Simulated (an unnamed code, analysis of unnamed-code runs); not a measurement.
# The substitutional impurity Mg_B in BP (F-43m) at charge −1

How does the lattice of BP (F-43m) respond to Mg_B at charge −1, and which states lie at the filling edge? The model is a cell of 64 host atoms with 1 B taken out and 1 Mg put in.

Program: the unnamed code. Level of theory: plane-wave PAW DFT, r2SCAN; relaxation and single points of a defect supercell at fixed charge in a uniform background. Results are calculated unless marked as measured.

## Step 1: Starting point

The cell holds 64 atoms: 31 B, 32 P and 1 Mg. Its edges and angles: a = 9.073 Å, b = 9.073 Å, c = 9.073 Å, α = 90.0°, β = 90.0°, γ = 90.0°. It derives from BP (space group F-43m). Nearest the centre at fractional (0.500, 0.500, 0.500): Mg57 at 0.00 Å, P8 at 1.96 Å, P46 at 1.96 Å, P31 at 1.96 Å, P53 at 1.96 Å, B58 at 3.21 Å, B60 at 3.21 Å, B59 at 3.21 Å. The cell carries charge −1.

Known beforehand: the electronic dielectric constant, 9.30, and the static one, 9.45, computed on the host (DFPT, PBEsol, on the LDA cell), and a cell off the functional's own equilibrium shifts the ionic part.

The cell's shortest repeat is 9.1 Å.

## Step 2: Relaxing the atoms, r2SCAN

Random displacements of about 0.05 Å break the site symmetry at the start, so that the relaxation can reach a distorted minimum if there is one. Forces are taken at the zone centre alone. The cell holds 1 electron more than the neutral one, with a uniform background that keeps it neutral on the whole.

Input file qm1.relax_smeared/input.yaml:

```yaml
crystal:
  lattice:
    - [9.07280782, 0.0, 0.0]
    - [0.0, 0.0, -9.07280782]
    - [0.0, 9.07280782, 0.0]
  atoms:
    - { symbol: B, position: [0.0, 0.0, 0.0] }
    - { symbol: B, position: [0.0, 0.25, 0.25] }
    - { symbol: B, position: [0.25, 0.0, 0.25] }
    - { symbol: B, position: [0.25, 0.25, 0.0] }
    - { symbol: P, position: [0.125, 0.125, 0.375] }
    - { symbol: P, position: [0.125, 0.375, 0.125] }
    - { symbol: P, position: [0.375, 0.125, 0.125] }
    - { symbol: P, position: [0.375, 0.375, 0.375] }
    - { symbol: B, position: [0.0, 0.0, 0.5] }
    - { symbol: B, position: [0.0, 0.25, 0.75] }
    - { symbol: B, position: [0.25, 0.0, 0.75] }
    - { symbol: B, position: [0.25, 0.25, 0.5] }
    - { symbol: P, position: [0.125, 0.125, 0.875] }
    - { symbol: P, position: [0.125, 0.375, 0.625] }
    - { symbol: P, position: [0.375, 0.125, 0.625] }
    - { symbol: P, position: [0.375, 0.375, 0.875] }
    - { symbol: B, position: [0.0, 0.5, 0.0] }
    - { symbol: B, position: [0.0, 0.75, 0.25] }
    - { symbol: B, position: [0.25, 0.5, 0.25] }
    - { symbol: B, position: [0.25, 0.75, 0.0] }
    - { symbol: P, position: [0.125, 0.625, 0.375] }
    - { symbol: P, position: [0.125, 0.875, 0.125] }
    - { symbol: P, position: [0.375, 0.625, 0.125] }
    - { symbol: P, position: [0.375, 0.875, 0.375] }
    - { symbol: B, position: [0.0, 0.5, 0.5] }
    - { symbol: B, position: [0.0, 0.75, 0.75] }
    - { symbol: B, position: [0.25, 0.5, 0.75] }
    - { symbol: B, position: [0.25, 0.75, 0.5] }
    - { symbol: P, position: [0.125, 0.625, 0.875] }
    - { symbol: P, position: [0.125, 0.875, 0.625] }
    - { symbol: P, position: [0.375, 0.625, 0.625] }
    - { symbol: P, position: [0.375, 0.875, 0.875] }
    - { symbol: B, position: [0.5, 0.0, 0.0] }
    - { symbol: B, position: [0.5, 0.25, 0.25] }
    - { symbol: B, position: [0.75, 0.0, 0.25] }
    - { symbol: B, position: [0.75, 0.25, 0.0] }
    - { symbol: P, position: [0.625, 0.125, 0.375] }
    - { symbol: P, position: [0.625, 0.375, 0.125] }
    - { symbol: P, position: [0.875, 0.125, 0.125] }
    - { symbol: P, position: [0.875, 0.375, 0.375] }
    - { symbol: B, position: [0.5, 0.0, 0.5] }
    - { symbol: B, position: [0.5, 0.25, 0.75] }
    - { symbol: B, position: [0.75, 0.0, 0.75] }
    - { symbol: B, position: [0.75, 0.25, 0.5] }
    - { symbol: P, position: [0.625, 0.125, 0.875] }
    - { symbol: P, position: [0.625, 0.375, 0.625] }
    - { symbol: P, position: [0.875, 0.125, 0.625] }
    - { symbol: P, position: [0.875, 0.375, 0.875] }
    - { symbol: B, position: [0.5, 0.5, 0.0] }
    - { symbol: B, position: [0.5, 0.75, 0.25] }
    - { symbol: B, position: [0.75, 0.5, 0.25] }
    - { symbol: B, position: [0.75, 0.75, 0.0] }
    - { symbol: P, position: [0.625, 0.625, 0.375] }
    - { symbol: P, position: [0.625, 0.875, 0.125] }
    - { symbol: P, position: [0.875, 0.625, 0.125] }
    - { symbol: P, position: [0.875, 0.875, 0.375] }
    - { symbol: Mg, position: [0.5, 0.5, 0.5] }
    - { symbol: B, position: [0.5, 0.75, 0.75] }
    - { symbol: B, position: [0.75, 0.5, 0.75] }
    - { symbol: B, position: [0.75, 0.75, 0.5] }
    - { symbol: P, position: [0.625, 0.625, 0.875] }
    - { symbol: P, position: [0.625, 0.875, 0.625] }
    - { symbol: P, position: [0.875, 0.625, 0.625] }
    - { symbol: P, position: [0.875, 0.875, 0.875] }
  host:
    repeats: [2, 2, 2]
    atoms:
      - { symbol: B, position: [0.0, 0.0, 0.0] }
      - { symbol: B, position: [0.0, 0.5, 0.5] }
      # ... 6 more atoms of the perfect host
total_charge: -1
basis:
  ecutwfc: 500
  xc_grid: 2
hamiltonian:
  xc: r2scan
kpoints:
  mp_grid: { grid: [1, 1, 1] }
scf:
  occupations: { method: fermi_dirac, width: 0.01 }
  max_iter: 60
output:
  forces: true
  charged_corrections:
    epsilon: 9.3
    static_epsilon: 9.45
    defect_position: [0.5, 0.5, 0.5]
relax:
  f_tol: 0.01
  max_steps: 80
  random_displacement: { amplitude: 0.05, seed: 5682 }
checkpoint:
  write: "../qm1.relax_smeared.run"
  compress: false
  write_wavefunctions: true
  write_every: 100000
```

On the command line:

```sh
dft run input.yaml --threads 4 --pin off --max-ram 7536MiB --backend cpu --events-out ev --progress --plain --runs-dir out
```

Numbers of over 12 decimals in the logs are rounded to 6 here.

The log of the run:

```text
[... repeated set-up lines and file paths are left out, and long positions are rounded to six places ...]
Engine: dft, aarch64-unknown-linux-gnu
Pseudopotentials: kind: paw
Pseudopotential: B, paw, valence charge 3, recommended cutoff 500 eV (meta_gga), B.paw
Pseudopotential: P, paw, valence charge 5, recommended cutoff 500 eV (meta_gga), P.paw
Pseudopotential: Mg, paw, valence charge 10, recommended cutoff 500 eV (meta_gga), Mg.paw
Functional definition: r2SCAN
  parameter k0 = 0.174
  parameter k1 = 0.065
  parameter a1 = 4.9479
  exchange = r2scan_x(k0 = k0, k1 = k1, a1 = a1)
  correlation = r2scan_c
Crystal: 64 atoms, lattice volume = 746.836 Å³
Basis set: ecut = 500 eV, 18949 PW (Γ), exchange–correlation on 144×144×144 points (8 copies of the dense FFT grid, shifted against one another)
Bands: 196, of which v1, the nominal top of the filled ones, is band 132 counted from 1 (131 counted from 0)
Symmetry: 1 space group operations
k-points: 1
Non-local potential: B, projectors of the file, l = 0: 2, l = 1: 2, l = 2: 1
Non-local potential: P, projectors of the file, l = 0: 2, l = 1: 2, l = 2: 2
Non-local potential: Mg, projectors of the file, l = 0: 3, l = 1: 2, l = 2: 1
PAW form: soft (Blöchl's): semilocal exchange-correlation on the pseudo side does not see the compensation charge
PAW frozen core: B, regenerated for the run's functional (the file was generated under x = pbe(κ = 0.804, μ = 0.219515), c = pbe(β = 0.066725))
PAW frozen core: P, regenerated for the run's functional (the file was generated under x = pbe(κ = 0.804, μ = 0.219515), c = pbe(β = 0.066725))
PAW frozen core: Mg, regenerated for the run's functional (the file was generated under x = pbe(κ = 0.804, μ = 0.219515), c = pbe(β = 0.066725))
PAW one-centre angular grid: B, 302 points (default); XC on 160 Gauss nodes
PAW one-centre angular grid: P, 302 points (default); XC on 160 Gauss nodes
PAW one-centre angular grid: Mg, 302 points (default); XC on 224 Gauss nodes
Initial density: superposition of atomic densities (neutral atoms scaled as one to the charged cell's electrons: chi_scale 0, normalization atom), corrected by the library's trained network
Initial wavefunctions: pseudopotential atomic-orbital guess
Functional: x = r2scan, c = r2scan; τ floored in thin density (d = 2e-4 eV/Å³)
SCF iter   1: F=—  HF=-31076.034804 eV  |F-HF|=—  |Δ(HF+E_count)|=         —  Δρ=6.29e-3  dr2=2.31e-1  dr2_τ=4.53e0  ethr=1.77e-3  ⟨swp⟩=7.0  Hψ=991  notcnv=0  defer=25
preconditioner: auto → Resta (q_TF=auto, 2.294 Å⁻¹)  ε∞=4.7  [insulator: Δε(μ)=1.067 eV  Ē_g=11.362 eV  σ=0.010 eV  W_gap=1.00  n_scr=146 (ndim 8)  ℏωp=21.7 eV  f_vac=0.000  D(μ)=0.00/eV (n_scr^D=0)  ε∞_Penn≈4.7]
SCF iter   2: F=—  HF=-31077.383487 eV  |F-HF|=—  |Δ(HF+E_count)|=    1.35e0  Δρ=4.35e-3  dr2=8.95e-2  dr2_τ=1.50e-3  ethr=8.75e-5  ⟨swp⟩=3.0  Hψ=374  notcnv=0  defer=56
SCF iter   3: F=—  HF=-31077.387903 eV  |F-HF|=—  |Δ(HF+E_count)|=   4.42e-3  Δρ=5.86e-4  dr2=2.65e-3  dr2_τ=9.26e-4  ethr=3.39e-5  ⟨swp⟩=2.0  Hψ=280  notcnv=0  defer=56
SCF iter   4: F=—  HF=-31077.387928 eV  |F-HF|=—  |Δ(HF+E_count)|=   2.44e-5  Δρ=2.35e-4  dr2=2.66e-4  dr2_τ=2.51e-5  ethr=1.00e-6  ⟨swp⟩=2.0  Hψ=280  notcnv=0  defer=56
SCF iter   5: F=—  HF=-31077.388553 eV  |F-HF|=—  |Δ(HF+E_count)|=   6.25e-4  Δρ=3.49e-5  dr2=1.02e-5  dr2_τ=1.12e-6  ethr=1.01e-7  ⟨swp⟩=2.0  Hψ=271  notcnv=0  defer=56
SCF iter   6: F=-31077.388557 eV  HF=-31077.388556 eV  |F-HF|=1.21e-7  |Δ(HF+E_count)|=   3.57e-6  Δρ=9.73e-6  dr2=6.42e-7  dr2_τ=7.21e-8  ethr=9.47e-10  ⟨swp⟩=5.0  Hψ=598  notcnv=0
SCF 1 converged in 6 iterations: F = -31077.388557 eV  dr2 = 6.42e-7
  greatest PAW one-centre occupation: 1.000 electrons in one spin orbital (limit 2), on the Mg atom at site 56 (counted from 0), in its partial waves of l = 1
relax step   1: F+E_penalty+E_count = -31077.38855651 eV  Δ(F+E_penalty+E_count) = +0.000e0 eV  max|allowed force component| = 5.721e0 eV/Å  Δτ_max = 0.0000 Å  (6 SCF iters, dr2 threshold 2.50e-6 eV, accepted)
[... the SCF cycles and remarks between the steps are left out from here to the last step ...]
relax step   2: F+E_penalty+E_count = -31082.26240115 eV  Δ(F+E_penalty+E_count) = -4.874e0 eV  max|allowed force component| = 1.803e0 eV/Å  Δτ_max = 0.1988 Å  (5 SCF iters, dr2 threshold 1.00e-4 eV, accepted)
relax step   3: F+E_penalty+E_count = -31083.17660300 eV  Δ(F+E_penalty+E_count) = -9.142e-1 eV  max|allowed force component| = 1.855e-1 eV/Å  Δτ_max = 0.0962 Å  (5 SCF iters, dr2 threshold 1.00e-4 eV, accepted)
relax step   4: F+E_penalty+E_count = -31083.18398011 eV  Δ(F+E_penalty+E_count) = -7.377e-3 eV  max|allowed force component| = 1.780e-2 eV/Å  Δτ_max = 0.0189 Å  (4 SCF iters, dr2 threshold 2.15e-6 eV, accepted)
SCF iter   1: F=—  HF=-31083.183499 eV  |F-HF|=—  |Δ(HF+E_count)|=         —  Δρ=1.39e-4  dr2=1.27e-4  dr2_τ=8.29e-5  ethr=5.11e-7  ⟨swp⟩=5.0  Hψ=461  notcnv=0  defer=56
SCF iter   2: F=—  HF=-31083.183575 eV  |F-HF|=—  |Δ(HF+E_count)|=   7.58e-5  Δρ=7.74e-5  dr2=2.86e-5  dr2_τ=5.32e-7  ethr=4.82e-8  ⟨swp⟩=2.0  Hψ=358  notcnv=0  defer=56
SCF iter   3: F=—  HF=-31083.184143 eV  |F-HF|=—  |Δ(HF+E_count)|=   5.68e-4  Δρ=1.31e-5  dr2=7.80e-7  dr2_τ=4.20e-8  ethr=1.08e-8  ⟨swp⟩=2.0  Hψ=272  notcnv=0  defer=56
SCF iter   4: F=-31083.184143 eV  HF=-31083.184143 eV  |F-HF|=7.31e-9  |Δ(HF+E_count)|=   3.44e-7  Δρ=1.92e-6  dr2=2.51e-8  dr2_τ=1.16e-9  ethr=3.79e-11  ⟨swp⟩=6.0  Hψ=648  notcnv=0
SCF 5 converged in 4 iterations: F = -31083.184143 eV  dr2 = 2.51e-8
relax step   5: F+E_penalty+E_count = -31083.18414344 eV  Δ(F+E_penalty+E_count) = -1.633e-4 eV  max|allowed force component| = 9.707e-4 eV/Å  Δτ_max = 0.0028 Å  (4 SCF iters, accepted)
NSCF: frozen V_eff on 1 k-points
the band table was solved once a step of the walk had ended and its energy, with any forces and stress, was formed, with the checks that follow a solve (1056 applications of the Hamiltonian). They found nothing against the state; [...]
iter 1 solved again at ethr=9.52e-12 eV; its pass at ethr=3.10e-3 eV (dr2=2.51e-8 eV) is discarded
SCF iter   1: F=—  HF=-31083.184143 eV  |F-HF|=—  |Δ(HF+E_count)|=         —  Δρ=1.92e-6  dr2=2.51e-8  dr2_τ=1.16e-9  ethr=9.52e-12  ⟨swp⟩=1.0  Hψ=546  notcnv=0
SCF iter   2: F=-31083.184143 eV  HF=-31083.184143 eV  |F-HF|=4.66e-9  |Δ(HF+E_count)|=   6.94e-9  Δρ=1.19e-6  dr2=8.67e-9  dr2_τ=1.61e-10  ethr=9.51e-12  ⟨swp⟩=3.0  Hψ=463  notcnv=0
SCF 6 converged in 2 iterations: F = -31083.184143 eV  dr2 = 8.67e-9
NSCF: frozen V_eff on 1 k-points
the band table was solved once a step of the walk had ended and its energy, with any forces and stress, was formed, with the checks that follow a solve (728 applications of the Hamiltonian). They found nothing against the state; [...]
SCF converged after 2 iterations
Free energy (F): -31083.184143 eV
Harris-Foulkes:  -31083.184143 eV  (|F-HF|=4.66e-9)
Internal energy: -31083.184143 eV  (E = F + TS)
E sigma→0 (E₀):  -31083.184143 eV
Fermi energy:    10.276677 eV
--- Per-component energies (eV) ---
  E_band       = 335.400105
  E_kinetic    = 3987.442189
  E_local      = -3886.446697  (includes V_loc(G=0)·N_el)
  E_nonlocal   = 1503.400650
  E_hartree    = 1220.619443
  E_xc         = -2935.362654
  E_vxc        = -3492.304696  (∫ρ·V_xc dr)
  E_paw        = -21203.589467  (= ΣΔE_a)
  E_vpaw       = -377.740059  (= ΣTr[D̂ρ^β])
  E_aug_tail   = -0.000034  (compensation charges beyond the density's cutoff)
  E_vtau       = 159.810512  (kinetic-family band-sum trace: ∫τ·v_τ [+ j·A + Jᵃ·Aᵃ] dr)
  E_ewald      = -9765.742711
  E_core_change = -3.504861  (= ΣΔE_core)
  E_smearing   = -0.000000  (= −TS)
  E_closure    = -0.000000  (closes the sum)
  E_deformation_potential = -16.403878  (in the stress; not in F)
  Σ components = -31083.184143   (vs F -31083.184143, Δ=0.00e0)
--- Forces (eV/Å), atoms counted from 1 ---
  atom   1  B      0.00042690     0.00000292     0.00002389
  atom   2  B     -0.00033031    -0.00050457     0.00040822
  [... 5 atoms left out ...]
  atom   8  P      0.00078297     0.00030207    -0.00031428
  [... 3 atoms left out ...]
  atom  12  B     -0.00037404    -0.00007751     0.00014698
  [... 6 atoms left out ...]
  atom  19  B     -0.00027767    -0.00022485     0.00015761
  [... 7 atoms left out ...]
  atom  27  B     -0.00000279     0.00003504    -0.00002758
  [... 3 atoms left out ...]
  atom  31  P      0.00083104    -0.00024102     0.00070239
  [... 10 atoms left out ...]
  atom  42  B     -0.00048952     0.00047620     0.00037131
  [... 1 atom left out ...]
  atom  44  B      0.00000113    -0.00002248    -0.00001368
  [... 1 atom left out ...]
  atom  46  P      0.00063352    -0.00028641     0.00019034
  [... 6 atoms left out ...]
  atom  53  P      0.00027142     0.00025671    -0.00041964
  [... 3 atoms left out ...]
  atom  57  Mg     0.00020584     0.00009508    -0.00007677
  [... 7 atoms left out ...]
  max |Σ_I F_I| component: 1.67e-3 eV/Å
--- Charged-cell corrections in eV (Makov–Payne, q = -1.000 e, ε = 9.450) ---
  F (periodic)     = -31083.184143  (uncorrected; the corrections below are reported, never added to it)
  E_corr1          = +0.238261  (monopole, q²α_M/2εL)
  F Makov-Payne    = -31082.945882  (F + E_corr1; no measured alignment; for a localised charge, not one spread in a band: unchecked)
  no potential alignment in this run, which stands beside a crystal: run the host's input off dft write-host-input, and read the two finished runs by dft place-levels (neither reads a slab, a wire or a sheet, whose cell leaves a vacuum)
--- Band table (eV) ---
  k-point 0: bands = ["-67.3388", "-32.4613", "-32.4612", "-32.4612", [... 188 left out ...] "16.3409", "16.3410", "16.3412", "16.3989"]
--- Relaxed structure (5 steps of the walk, 5 accepted, 0 SCFs on fresh bases) ---
  F+E_penalty+E_count = -31083.18414344 eV   max|allowed force component| = 9.707e-4 eV/Å
  atoms:
    - { symbol: B, position: [-0.000508, 0.000277, -0.000166] }
    - { symbol: B, position: [-0.000564, 0.250350, 0.249910] }
    [... 5 atoms left out ...]
    - { symbol: P, position: [0.354989, 0.355770, 0.355327] }
    [... 3 atoms left out ...]
    - { symbol: B, position: [0.244477, 0.245247, 0.498809] }
    [... 6 atoms left out ...]
    - { symbol: B, position: [0.244473, 0.499250, 0.244805] }
    [... 7 atoms left out ...]
    - { symbol: B, position: [0.244471, 0.501306, 0.754868] }
    [... 3 atoms left out ...]
    - { symbol: P, position: [0.354994, 0.644779, 0.644343] }
    [... 10 atoms left out ...]
    - { symbol: B, position: [0.500539, 0.245252, 0.754860] }
    [... 1 atom left out ...]
    - { symbol: B, position: [0.754529, 0.245251, 0.500871] }
    [... 1 atom left out ...]
    - { symbol: P, position: [0.643980, 0.355792, 0.644315] }
    [... 6 atoms left out ...]
    - { symbol: P, position: [0.643976, 0.644755, 0.355356] }
    [... 3 atoms left out ...]
    - { symbol: Mg, position: [0.499456, 0.500270, 0.499835] }
    [... 7 atoms left out ...]
```

Run time: 36 s. Hardware: 4 threads of Arm Neoverse V1, shared host; peak memory 1.1 GiB; 2.3 min of CPU time.

The steps of the relaxation:

```
step  energy less that of the first step (eV)  largest force component (eV/Å)
   1                                   0.0000                          5.7207
   2                                  -4.8738                          1.8028
   3                                  -5.7880                          0.1855
   4                                  -5.7954                          0.0178
   5                                  -5.7956                          0.0010
```

The atoms that moved most (Å, from the sites as typed, ahead of the random displacement, the mean shift of all atoms taken out):

```
atom      dx      dy      dz  length
  P8  -0.177  -0.177   0.177   0.307
 P31  -0.177   0.177  -0.177   0.307
 P46   0.177   0.177   0.177   0.306
 P53   0.177  -0.177  -0.177   0.306
 B27  -0.046   0.046  -0.009   0.065
 B19  -0.046  -0.046   0.009   0.065
 B44   0.046   0.009   0.046   0.065
 B50   0.009  -0.046  -0.046   0.065
```

The largest force component ends at 0.0010 eV/Å, within the tolerance of 0.01 eV/Å. The energy fell by 5.80 eV, counted from the randomly displaced start.

Neighbours of Mg57 at the end:

```
atom  distance (Å)
  P8         2.271
 P31         2.271
 P46         2.271
 P53         2.271
 B12         3.272
 B28         3.272
 B19         3.272
 B27         3.272
 B34         3.272
 B42         3.272
 B58         3.272
 B50         3.272
 B59         3.272
 B51         3.272
 B60         3.272
 B44         3.272
```

(Part 1 of 2 ends here.)

[Logs are printed without paths, hosts, clocks, repeated set-up lines and the standing remarks that a program may print on its own settings, such as how far it seeks lower states.]

[Hosts, paths, dates, database ids (printed as entryN), source tags and the programs' standing remarks are cut or masked in the printed files.]

[A defect's name tells the site on which it was built; relaxed atoms can leave that site.]

[For some hosts the program warned that the k-mesh of the response run may be too coarse for force constants and the static dielectric constant; such warnings are not shown here.]
